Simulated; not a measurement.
## LiBr: optical spectrum from first principles

Wanted: where LiBr starts to absorb, how strongly, and its refractive index.

Main program and level: unnamed code; DFT, PBE, plane-wave PAW, default files, scalar-relativistic, independent-particle optical response without local fields.

## (1) Set-up

It takes space group Fm-3m (No. 225, cubic). Conventional cell: a = 5.501 Å, b = 5.501 Å, c = 5.501 Å, α = 90.00°, β = 90.00°, γ = 90.00°. Br has 6 Li at 2.75 Å nearest. Nearest to Li lie 6 Br at 2.75 Å. Farther neighbours and most contacts between anions are not listed.

Structure file:

```cif
data_structure
_symmetry_space_group_name_H-M 'Fm-3m'
_symmetry_Int_Tables_number 225
_cell_length_a 5.5013
_cell_length_b 5.5013
_cell_length_c 5.5013
_cell_angle_alpha 90.000
_cell_angle_beta 90.000
_cell_angle_gamma 90.000
_cell_volume 166.49
loop_
_atom_site_label
_atom_site_type_symbol
_atom_site_symmetry_multiplicity
_atom_site_Wyckoff_symbol
_atom_site_fract_x
_atom_site_fract_y
_atom_site_fract_z
_atom_site_occupancy
Br1 Br 4 b 0.50000 0.00000 0.00000 1
Li1 Li 4 a 0.00000 0.00000 0.00000 1
```

## (2) Ground state and bands

First the ground state: is it a metal or has it a gap?

This step: DFT, PBE, plane-wave PAW, default files, scalar-relativistic, ground state.

The input, input.yaml:

```yaml
crystal:
  lattice:
    - [0.0, 2.75065, 2.75065]
    - [2.75065, 0.0, 2.75065]
    - [2.75065, 2.75065, 0.0]
  atoms:
    - { symbol: Br, position: [0.5, 0.5, 0.5] }
    - { symbol: Li, position: [0.0, 0.0, 0.0] }
kpoints:
  mp_grid: { grid: [7, 7, 7] }
  band_path:
    path:
      - [[0.0, 0.0, 0.0], [0.5, 0.0, 0.5], [0.5, 0.25, 0.75], [0.375, 0.375, 0.75], [0.0, 0.0, 0.0], [0.5, 0.5, 0.5], [0.625, 0.25, 0.625], [0.5, 0.25, 0.75], [0.5, 0.5, 0.5], [0.375, 0.375, 0.75]]
      - [[0.625, 0.25, 0.625], [0.5, 0.0, 0.5]]
    npoints: 6
scf:
  occupations: { method: fermi_dirac, width: 0.05 }
  n_extra_bands: 6
hamiltonian:
  xc: pbe
  pseudopotentials: { kind: paw }
output:
  forces: true
  stress: true
  populations: true
  write_bands: true
  write_density: true
  write_potential: true
  elf: true
  volumetric_format: npy
```

Run with:

```
$ dft run input.yaml --threads 4 --pin off --max-ram 8192MiB --backend cpu --events-out ev --progress --plain --runs-dir out
```

Numbers of over 12 decimals in the logs are rounded to 6 here.

Log:

```text
scf.n_extra_bands = 6 over 5 filled bands (N_el = 10.0): the run solves 11 bands
Engine: dft, x86_64-unknown-linux-gnu
Pseudopotentials: kind: paw
Pseudopotential: Br, paw, valence charge 7, recommended cutoff 420 eV (normal), Br.paw
Pseudopotential: Li, paw, valence charge 3, recommended cutoff 420 eV (normal), Li.paw
Functional definition: PBE
  parameter kappa = 0.804
  parameter beta = 0.066725
  exchange = pbe_x(kappa = kappa, mu = beta*pi^2/3)
  correlation = pbe_c(beta = beta)
Crystal: 2 atoms, lattice volume = 41.623 Å³
Basis set: ecut = 420 eV, 869 PW (Γ), exchange–correlation on 54×54×54 points (8 copies of the dense FFT grid, shifted against one another)
Bands: 11, of which v1, the nominal top of the filled ones, is band 5 counted from 1 (4 counted from 0)
Symmetry: 48 space group operations
Space group: Fm-3m (ITA 225), of the structure as read, at distance tolerance 3.5e-5 Å
k-points: 20 of 343
Non-local potential: Br, projectors of the file, l = 0: 2, l = 1: 2, l = 2: 2
Non-local potential: Li, projectors of the file, l = 0: 3, l = 1: 2, l = 2: 1
PAW form: soft (Blöchl's): semilocal exchange-correlation on the pseudo side does not see the compensation charge
PAW one-centre angular grid: Br, 110 points (default); XC on 64 Gauss nodes
PAW one-centre angular grid: Li, 110 points (default); XC on 64 Gauss nodes
Initial density: superposition of atomic densities (neutral atoms: chi_scale 0, normalization atom), corrected by the library's trained network
Initial wavefunctions: pseudopotential atomic-orbital guess
Functional: x = pbe(κ = 0.804, μ = 0.219515), c = pbe(β = 0.066725)
SCF iter   1: F=—  HF=-2990.959245 eV  |F-HF|=—  |Δ(HF+E_count)|=         —  Δρ=3.13e-4  dr2=6.17e-5  ethr=1.77e-3  ⟨swp⟩=7.6  Hψ=1566  notcnv=0
preconditioner: auto → none  [insulator: Δε(μ)=4.935 eV  Ē_g=14.563 eV  σ=0.050 eV  W_gap=1.00  n_scr=8 (ndim 8)  ℏωp=16.3 eV  f_vac=0.000  D(μ)=0.00/eV (n_scr^D=0)  ε∞_Penn≈2.2]
SCF iter   2: F=—  HF=-2990.959308 eV  |F-HF|=—  |Δ(HF+E_count)|=   6.33e-5  Δρ=2.04e-4  dr2=2.94e-5  ethr=6.17e-7  ⟨swp⟩=3.4  Hψ=542  notcnv=0  defer=6
SCF iter   3: F=—  HF=-2990.959324 eV  |F-HF|=—  |Δ(HF+E_count)|=   1.57e-5  Δρ=3.10e-4  dr2=6.84e-5  ethr=2.94e-7  ⟨swp⟩=2.0  Hψ=271  notcnv=0  defer=6
SCF iter   4: F=—  HF=-2990.959304 eV  |F-HF|=—  |Δ(HF+E_count)|=   1.97e-5  Δρ=1.48e-4  dr2=1.55e-5  ethr=2.94e-7  ⟨swp⟩=2.3  Hψ=262  notcnv=0  defer=6
SCF iter   5: F=—  HF=-2990.959298 eV  |F-HF|=—  |Δ(HF+E_count)|=   5.43e-6  Δρ=3.71e-5  dr2=9.75e-7  ethr=1.55e-7  ⟨swp⟩=2.0  Hψ=268  notcnv=0  defer=6
SCF iter   6: F=-2990.959298 eV  HF=-2990.959298 eV  |F-HF|=2.04e-8  |Δ(HF+E_count)|=   3.51e-7  Δρ=6.42e-6  dr2=2.86e-8  ethr=1.00e-9  ⟨swp⟩=10.5  Hψ=1450  notcnv=0
SCF 1 converged in 6 iterations: F = -2990.959298 eV  dr2 = 2.86e-8
  greatest PAW one-centre occupation: 1.000 electrons in one spin orbital (limit 2), on the Li atom at site 1 (counted from 0), in its partial waves of l = 0
NSCF: frozen V_eff on 62 k-points
SCF converged after 6 iterations
Free energy (F): -2990.959298 eV
Harris-Foulkes:  -2990.959298 eV  (|F-HF|=2.04e-8)
Internal energy: -2990.959298 eV  (E = F + TS)
E sigma→0 (E₀):  -2990.959298 eV
Fermi energy:    4.580983 eV
--- Per-component energies (eV) ---
  E_band       = -102.162179
  E_kinetic    = 155.621788
  E_local      = -312.158864  (includes V_loc(G=0)·N_el)
  E_nonlocal   = 37.110404
  E_hartree    = 79.959676
  E_xc         = -275.941487
  E_vxc        = -118.311251  (∫ρ·V_xc dr)
  E_paw        = -2267.625715  (= ΣΔE_a)
  E_vpaw       = -24.341737  (= ΣTr[D̂ρ^β])
  E_aug_tail   = 0.000004  (compensation charges beyond the density's cutoff)
  E_ewald      = -407.925104
  E_smearing   = -0.000000  (= −TS)
  E_closure    = 0.000000  (closes the sum)
  Σ components = -2990.959298   (vs F -2990.959298, Δ=0.00e0)
--- Forces (eV/Å), atoms counted from 1 ---
  atom   1  Br     0.00000000    -0.00000000     0.00000000
  atom   2  Li    -0.00000000    -0.00000000    -0.00000000
  max |Σ_I F_I| component: 1.29e-29 eV/Å
--- Stress (GPa, compression-positive) ---
        0.137902      -0.000000       0.000000
        0.000000       0.137902      -0.000000
        0.000000      -0.000000       0.137902
  P = ⅓ Tr σ = 0.1379 GPa (1.379 kbar)
--- Band table (eV; the first three rows and the last of 20) ---
  k-point 0: bands = [... 1 lower, -11.3924, 2.0396, 2.0396, 2.0396, 6.9775, 12.5532, 12.5532, 12.5532, ... 2 higher]
  k-point 1: bands = [... 1 lower, -11.3107, 1.3081, 1.9856, 1.9856, 7.6181, 11.7076, 12.2250, 12.2250, ... 2 higher]
  k-point 2: bands = [... 1 lower, -11.1162, 0.0746, 1.8727, 1.8727, 7.9934, 10.9576, 10.9576, 12.0638, ... 2 higher]
  k-point 19: bands = [... 1 lower, -10.7510, -0.2167, 0.0062, 1.0575, 9.4441, 10.8199, 11.5769, 11.9463, ... 2 higher]
--- Löwdin populations: 2 sites ---
  site symbol       q [e]
     0     Br      7.5572
     1     Li      2.3779
  spilling = 0.006488 (of n_electrons = 10.000000)
```

The job ended after 5.5 s (4 threads of Intel Xeon Platinum 8259CL at 2.50GHz (Skylake/Cascade Lake), shared host; peak memory 0.53 GiB).

Numbers from this step:

| Property | Result |
| --- | --- |
| free energy | -2990.9593 eV |
| Fermi energy | 4.581 eV |
| gap by band count | 4.938 eV |
| electrons | 10 |
| symmetry operations | 48 |
| pressure | 0.1379 GPa |
| gap on the k-mesh | 4.938 eV |
| volume | 41.62 Å³ |
| gap on the path | 4.933 eV |
| least direct gap on the path | 4.938 eV |

There is a gap, 4.93 eV on the path, so no carriers' term is needed. The cell is left with a pressure of 0.1 GPa, as it stands unrelaxed at this level.

The electronic bands at the labelled points (eV, zero at the Fermi level; v1 is the highest filled band, c1 the lowest empty one):

| point | v3 | v2 | v1 | c1 | c2 | c3 | c4 |
| --- | --- | --- | --- | --- | --- | --- | --- |
| Γ | -2.54 | -2.54 | -2.54 | 2.40 | 7.97 | 7.97 | 7.97 |
| halfway | -4.13 | -3.16 | -3.16 | 4.62 | 5.71 | 5.82 | 8.51 |
| X | -5.42 | -3.68 | -3.68 | 3.70 | 4.58 | 9.08 | 9.89 |
| halfway | -5.22 | -4.01 | -3.68 | 4.22 | 5.29 | 8.06 | 8.45 |
| W | -4.68 | -4.68 | -3.68 | 5.47 | 6.03 | 6.91 | 6.91 |
| halfway | -4.93 | -4.43 | -3.55 | 4.63 | 6.27 | 7.00 | 7.70 |
| K | -5.03 | -4.38 | -3.40 | 4.10 | 6.19 | 7.76 | 8.04 |
| halfway | -4.35 | -3.44 | -2.63 | 4.18 | 6.31 | 6.42 | 6.80 |
| Γ | -2.54 | -2.54 | -2.54 | 2.40 | 7.97 | 7.97 | 7.97 |
| halfway | -4.21 | -2.68 | -2.68 | 3.43 | 6.66 | 6.66 | 7.20 |
| L | -5.42 | -2.80 | -2.80 | 3.09 | 5.57 | 5.57 | 9.21 |
| halfway | -5.21 | -3.71 | -3.04 | 4.11 | 5.62 | 6.33 | 8.37 |
| U | -5.03 | -4.38 | -3.40 | 4.10 | 6.19 | 7.76 | 8.04 |
| halfway | -4.93 | -4.43 | -3.55 | 4.63 | 6.27 | 7.00 | 7.70 |
| W | -4.68 | -4.68 | -3.68 | 5.47 | 6.03 | 6.91 | 6.91 |
| halfway | -5.14 | -3.88 | -3.15 | 4.52 | 5.34 | 6.68 | 8.14 |
| L | -5.42 | -2.80 | -2.80 | 3.09 | 5.57 | 5.57 | 9.21 |
| halfway | -5.21 | -3.71 | -3.04 | 4.11 | 5.62 | 6.33 | 8.37 |
| K | -5.03 | -4.38 | -3.40 | 4.10 | 6.19 | 7.76 | 8.04 |
| jump to U | -5.03 | -4.38 | -3.40 | 4.10 | 6.19 | 7.76 | 8.04 |
| halfway | -5.32 | -3.91 | -3.60 | 3.88 | 5.00 | 8.77 | 9.05 |
| X | -5.42 | -3.68 | -3.68 | 3.70 | 4.58 | 9.08 | 9.89 |

The electronic bands as a text plot (rows in eV, shown from -5.4 to 8.4 only):

```
    8.1 |++++   +   +   ++      ++++   +    ++ ++    +     ++++
    7.5 | +          + +++     +++ +++        ++++  +        +
    7.0 |     ++    + ++  ++++++    +++      +   +++++      +
    6.4 |  ++        +++++ +++++      +     + ++++         + +
    5.8 |    +      +                  +++++++    ++  +++++++ +
    5.2 |     ++     ++                    +     ++++++   +    +
    4.7 |    +  +++++  +   ++                        +          +
    4.1 |     +++  +    +++  ++             +++++     +    +++++
    3.5 |  ++    ++            +      ++  ++           + ++     +
    2.9 | +                     ++ +++  ++              +
    2.4 |+                        +
    1.8 |
    1.2 |
    0.6 |
    0.0 |
   -0.5 |
   -1.1 |
   -1.7 |
   -2.3 |                       **
   -2.8 |****             *******************         ******
   -3.4 |  ***************   ***    **     * **********   * *****
   -4.0 |    *    ***      **         *     **       *     ** ***
   -4.6 |     **     **********               *******        *
   -5.1 |       ****** ***             ***********  *************
         Γ       X    W  K        Γ      L     U  W     L   K|U X
```

Electrostatic potential energy in the ac plane of the conventional cell at fractional y = 0.000, with atoms of Br and Li within 0.2 Å of it. With pseudopotentials it is smooth inside the atoms' cores, unlike the true potential.

Ten even steps from '_' (-72 eV) to '@' (7 eV), each cell a mean:
```
++##@@@@@@**..____==%%@@@@%%**
##%%@@@@@@%%++--==##@@@@@@@@%%
@@@@@@@@@@@@@@%%%%@@@@@@@@@@@@
@@@@@@@@@@@@@@@@@@@@@@@@@@@@@@
%%@@@@@@@@@@@@@@@@@@@@@@@@@@%%
--**%%@@@@@@%%%%%%@@@@@@@@##==
__::##@@@@@@##++**%%@@@@%%==__
__..**@@@@%%**==++%%@@@@%%--__
..--%%@@@@@@##**##%%@@@@@@++..
**##@@@@@@@@@@%%@@@@@@@@@@%%**
@@@@@@@@@@@@@@@@@@@@@@@@@@@@@@
@@@@@@@@@@@@@@@@@@@@@@@@@@@@@@
@@@@@@@@@@@@%%**##%%@@@@@@@@@@
**%%@@@@@@##--..::**@@@@@@%%##
==**@@@@@@**..____--%%@@@@##++
```

Valence density in the ac plane of the conventional cell at fractional y = 0.000, with atoms of Br and Li within 0.2 Å of it. It is the smooth field of the valence electrons, not physical close to the nuclei.

Ten steps, logarithmic in the rise over the least value, from '_' (0.0 e/Å³) to '@' (7.2 e/Å³), each cell a mean:
```
%%++__..--++++==++++==::__::%%
--..____::==++++++++--..____::
________..::======--::________
::....____..::::::..______..::
====::..________________::--==
++++==::____..--::____..--++++
==++++--..__++%%##::__::==++++
--++++--....##@@%%--__::==++==
++++++--..__--##++..__::==++++
++++--..______..______..::==++
----::______......______..::--
....______..------::..______..
________::--++++++==::..______
**--__..--++++++++++==..__..++
@@**__..--++++--==++==::__--%%
```

## (3) Spectrum

The spectrum is a sum over vertical transitions between filled and empty bands at the fixed density, so many empty bands are needed.

This step: DFT, PBE, plane-wave PAW, default files, scalar-relativistic, independent-particle optical response without local fields.

input.yaml, the sections that differ from step 2:

```yaml
kpoints:
  mp_grid: { grid: [7, 7, 7] }
scf:
  occupations: { method: fixed }
output:
  optics:
    e_range: [0, 20]
    de: 0.05
    sigma: 0.1
    nscf_kmesh: { grid: [8, 8, 8] }
    bands: { spectra_wanted_up_to: 20 }
# crystal, hamiltonian: as in step 2
```

Log:

```text
[...]
Crystal: 2 atoms, lattice volume = 41.623 Å³
Basis set: ecut = 420 eV, 869 PW (Γ)
Bands: 9, of which v1, the nominal top of the filled ones, is band 5 counted from 1 (4 counted from 0)
Symmetry: 48 space group operations
[...]
k-points: 20 of 343
[...]
SCF iter   1: F=—  HF=-2990.959302 eV  |F-HF|=—  |Δ(HF+E_count)|=         —  Δρ=4.40e-4  dr2=1.38e-4  ethr=1.77e-3  ⟨swp⟩=5.6  Hψ=1131  notcnv=0  defer=32
[...]
SCF iter   6: F=-2990.959305 eV  HF=-2990.959305 eV  |F-HF|=9.09e-13  |Δ(HF+E_count)|=  7.28e-12  Δρ=4.87e-8  dr2=8.88e-13  ethr=1.00e-12  ⟨swp⟩=6.0  Hψ=787  notcnv=0
SCF 1 converged in 6 iterations: F = -2990.959305 eV  dr2 = 8.88e-13
[...]
NSCF: frozen V_eff on 29 k-points
output.optics: what the bands over the 23 summed would add to eps1, eps2 and the energy-loss function is held between a lower and an upper bound (6 Lanczos steps). eps1, eps2 and their loss function (loss_summed_bands) are given on every row as the summed bands alone make them. Along an axis, on a row where the two bounds hold the loss function to about 1 % of the greater of itself and 0.5 % of |1/eps|, its cell (loss_completed) is given, with the completed eps1 and eps2 that it is formed of (a cell that is left empty reads nan in the table and null in the record). The two bounds hold it so along every axis on all 401 rows up to 20.000 eV. [rest of the remark cut]
SCF converged after 6 iterations
Free energy (F): -2990.959305 eV
[...]
Internal energy: -2990.959305 eV  (E = F + TS)
E sigma→0 (E₀):  -2990.959305 eV
Fermi energy:    2.039761 eV
[...]
--- Band table (eV; the first three rows and the last of 20) ---
[...]
```

Elapsed: 2.9 s, on 4 threads; peak memory 0.76 GiB; 9.2 s of CPU time.

Numbers from this step:

- electronic dielectric constant ε∞, mean over x, y and z (by symmetry where fewer were run): 3.735
- absorption onset, first axis (α over 10⁴ cm⁻¹, or the direct gap if that lies higher): 4.938 eV
- main peak of Im epsilon, first axis: 7.569 eV
- least direct gap on the mesh: 4.938 eV
- bands summed: 23
- spectra valid up to: 27.84 eV
- program's estimate of the k-sum error in Im epsilon: 0.14 %
- electrons in the f-sum: 8.360

The Im ε, any direction has structure finer than the step of the table below, so its rows give means over 0.5 eV, whole bins alone (the curve runs from 0 to 20 eV). Peaks (eV: height): 7.55: 10.8, 8.50: 8.54.

Table of Im ε, any direction by photon energy; means over each step:

| photon energy (eV) | Im ε, any direction |
| --- | --- |
| 4.5 | 2.8e-5 |
| 5.0 | 0.229 |
| 5.5 | 0.772 |
| 6.0 | 3.17 |
| 6.5 | 4.80 |
| 7.0 | 4.83 |
| 7.5 | 8.74 |
| 8.0 | 4.64 |
| 8.5 | 7.16 |
| 9.0 | 7.76 |
| 9.5 | 6.42 |
| 10.0 | 4.49 |
| 10.5 | 4.38 |
| 11.0 | 2.97 |
| 11.5 | 2.10 |
| 12.0 | 1.77 |
| 12.5 | 1.02 |
| 13.0 | 0.789 |
| 13.5 | 0.731 |
| 14.0 | 0.720 |
| 14.5 | 0.652 |
| 15.0 | 0.673 |
| 15.5 | 0.680 |
| 16.0 | 0.653 |
| 16.5 | 0.646 |
| 17.0 | 0.624 |
| 17.5 | 0.598 |
| 18.0 | 0.604 |
| 18.5 | 0.653 |
| 19.0 | 0.643 |
| 19.5 | 0.559 |

The Re ε, any direction by photon energy:

| photon energy (eV) | Re ε, any direction |
| --- | --- |
| 0 | 3.73 |
| 1 | 3.78 |
| 2 | 3.91 |
| 3 | 4.18 |
| 4 | 4.68 |
| 5 | 6.05 |
| 6 | 9.05 |
| 7 | 6.06 |
| 8 | 0.349 |
| 9 | 0.788 |
| 10 | -1.45 |
| 11 | -2.24 |
| 12 | -1.86 |
| 13 | -0.913 |
| 14 | -0.372 |
| 15 | -0.0854 |
| 16 | 0.0551 |
| 17 | 0.129 |
| 18 | 0.223 |
| 19 | 0.130 |
| 20 | 0.0511 |

Values under 1 per cm are given as 1. Absorption coefficient, any direction against photon energy:

| photon energy (eV) | absorption coefficient, any direction (1/cm) |
| --- | --- |
| 0.000 | 1 |
| 0.500 | 1 |
| 1.000 | 1 |
| 1.500 | 1 |
| 2.000 | 1 |
| 2.500 | 1 |
| 3.000 | 1 |
| 3.500 | 1 |
| 4.000 | 1 |
| 4.500 | 1 |
| 5.000 | 22069 |
| 5.500 | 81698 |
| 6.000 | 3.2e5 |
| 6.500 | 6.0e5 |
| 7.000 | 6.4e5 |
| 7.500 | 1.3e6 |
| 8.000 | 1.1e6 |
| 8.500 | 1.4e6 |
| 9.000 | 1.7e6 |
| 9.500 | 1.9e6 |
| 10.000 | 1.7e6 |
| 10.500 | 2.0e6 |
| 11.000 | 1.9e6 |
| 11.500 | 1.8e6 |
| 12.000 | 1.8e6 |
| 12.500 | 1.6e6 |
| 13.000 | 1.4e6 |
| 13.500 | 1.2e6 |
| 14.000 | 1.1e6 |
| 14.500 | 9.7e5 |
| 15.000 | 9.4e5 |
| 15.500 | 9.1e5 |
| 16.000 | 8.8e5 |
| 16.500 | 8.8e5 |
| 17.000 | 8.7e5 |
| 17.500 | 8.4e5 |
| 18.000 | 8.3e5 |
| 18.500 | 8.8e5 |
| 19.000 | 9.5e5 |
| 19.500 | 1.0e6 |
| 20.000 | 8.2e5 |

Table of loss function −Im 1/ε at q → 0, any direction by energy loss; read off at these points:

| energy loss (eV) | loss function −Im 1/ε at q → 0, any direction |
| --- | --- |
| 4.50 | 0 |
| 5.00 | 0.00585 |
| 5.50 | 0.0163 |
| 6.00 | 0.0348 |
| 6.50 | 0.0808 |
| 7.00 | 0.0800 |
| 7.50 | 0.0705 |
| 8.00 | 0.251 |
| 8.50 | 0.0956 |
| 9.00 | 0.133 |
| 9.50 | 0.151 |
| 10.00 | 0.211 |
| 10.50 | 0.185 |
| 11.00 | 0.215 |
| 11.50 | 0.261 |
| 12.00 | 0.268 |
| 12.50 | 0.356 |
| 13.00 | 0.540 |
| 13.50 | 0.862 |
| 14.00 | 1.08 |
| 14.50 | 1.42 |
| 15.00 | 1.45 |
| 15.50 | 1.46 |
| 16.00 | 1.54 |
| 16.50 | 1.52 |
| 17.00 | 1.53 |
| 17.30 | 1.56 |
| 17.50 | 1.54 |
| 18.00 | 1.47 |
| 18.50 | 1.39 |
| 19.00 | 1.58 |
| 19.50 | 1.78 |
| 20.00 | 2.64 |

Table of reflectivity at normal incidence, any direction by photon energy; read off at these points:

| photon energy (eV) | reflectivity at normal incidence, any direction (%) |
| --- | --- |
| 0.00 | 10.1 |
| 0.50 | 10.2 |
| 1.00 | 10.3 |
| 1.50 | 10.5 |
| 2.00 | 10.8 |
| 2.50 | 11.2 |
| 3.00 | 11.8 |
| 3.50 | 12.5 |
| 4.00 | 13.5 |
| 4.50 | 15.0 |
| 5.00 | 17.8 |
| 5.50 | 20.1 |
| 6.00 | 26.9 |
| 6.50 | 24.8 |
| 7.00 | 24.7 |
| 7.50 | 36.4 |
| 7.65 | 39.2 |
| 8.00 | 25.6 |
| 8.50 | 33.6 |
| 9.00 | 35.2 |
| 9.50 | 40.9 |
| 9.75 | 43.1 |
| 10.00 | 38.0 |
| 10.50 | 41.8 |
| 11.00 | 46.5 |
| 11.35 | 48.3 |
| 11.50 | 47.9 |
| 12.00 | 47.8 |
| 12.20 | 56.9 |
| 12.50 | 53.2 |
| 13.00 | 48.8 |
| 13.50 | 38.6 |
| 14.00 | 31.3 |
| 14.50 | 26.4 |
| 15.00 | 21.2 |
| 15.50 | 17.4 |
| 16.00 | 16.3 |
| 16.50 | 14.8 |
| 17.00 | 13.9 |
| 17.50 | 12.5 |
| 18.00 | 11.1 |
| 18.50 | 10.8 |
| 19.00 | 13.9 |
| 19.50 | 17.9 |
| 20.00 | 19.7 |

(Part 1 of 2 ends here.)

[Logs are printed without paths, hosts, clocks, repeated set-up lines and the standing remarks that a program may print on its own settings, such as how far it seeks lower states.]

[Hosts, paths, dates, database ids (printed as entryN), source tags and the programs' standing remarks are cut or masked in the printed files.]
